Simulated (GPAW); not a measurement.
# A resonance of the O K edge of KTaO3 (Pm-3m) against bond length

The cell was scaled uniformly, with the atoms at fixed fractional places, and the O K spectrum of atom 3 (2 Ta at 1.99 Å (linear, site symmetry 4/mmm) at V × 1) was computed each time (GPAW, revPBE, full core hole (charged cell), 10-atom cell with 5.6 Å between holes, 6×6×6 k points, dipole transitions, Gaussian full width 0.9 eV up to 4 eV, rising linearly to 3.5 eV at 25 eV, without spin-orbit coupling). One of the maxima over 12 eV that can be followed through the series is drawn at random; its energy counts from each run's own zero, the lowest empty level, and is refined by a parabola through three grid points.

| volume | nearest distance R (Å) | maximum (eV) |
| --- | --- | --- |
| V × 0.94 | 1.953 | 13.41 |
| V × 0.97 | 1.974 | 13.14 |
| V × 1 | 1.994 | 12.87 |
| V × 1.03 | 2.014 | 12.62 |
| V × 1.06 | 2.033 | ? |

Question: A scattering resonance should follow E = a + b/R². Fit this to the given rows and predict the maximum at V × 1.06.

With x = 1/R²: 0.26218, 0.25663, 0.25151 and 0.24654 Å⁻², mean 0.25422; the mean of E is 13.010 eV. Σ(x − x̄)(E − Ē) = 0.006872 and Σ(x − x̄)² = 0.0001355, so b = 50.7 eV Å² and a = 13.010 − 50.7 × 0.25422 = 0.12 eV. The line passes the given rows within 0.01 eV. At R = 2.033 Å, x = 0.24195 and E = 12.39 eV. The run gives 12.37 eV: the extrapolation misses by +0.02 eV, against a total move of 1.04 eV over the series. The offset a shouldn't be read as the rule's energy origin: the zero itself moves with volume. Over so small a range of R any smooth trend fits this form. The holes are only 5.6 Å apart, so the shape is probably not converged with cell size; no larger cell was run here. The mesh is coarse (0.26 Å⁻¹ between points), so small maxima may be mesh ripples.

Wall times in the study that this comes from, which may hold more runs than are used here (GPAW, revPBE, KTaO3, cutoff 500 eV), all on 4 MPI ranks of Arm Neoverse V2, shared host:

| run | atoms | k-mesh | spectrum's k-mesh | empty bands | core hole | wall time |
| --- | --- | --- | --- | --- | --- | --- |
| SCF | 5 | 6×6×6 | – | – | – | 8.8 s |
| core-level spectrum | 10 | 4×4×4 | 6×6×6 | 89 | FCH | 64 s |
| core-level spectrum | 10 | 4×4×4 | 6×6×6 | 84 | FCH | 62 s |
| core-level spectrum | 10 | 4×4×4 | 6×6×6 | 86 | FCH | 68 s |
| core-level spectrum | 10 | 4×4×4 | 6×6×6 | 91 | FCH | 66 s |
| core-level spectrum | 10 | 4×4×4 | 6×6×6 | 93 | FCH | 71 s |

[Hosts, paths, dates, database ids (printed as entryN), source tags and the programs' standing remarks are cut or masked in the printed files.]

[Lists of maxima count a maximum above −3 eV only where it reaches 4 % of the highest in the window and stands out from its surroundings by 2 % of it (1.5 % where it reaches 55 %); shoulders and weaker maxima are passed over, and of the rest the first, up to two pre-edge ones and the few strongest are named.]
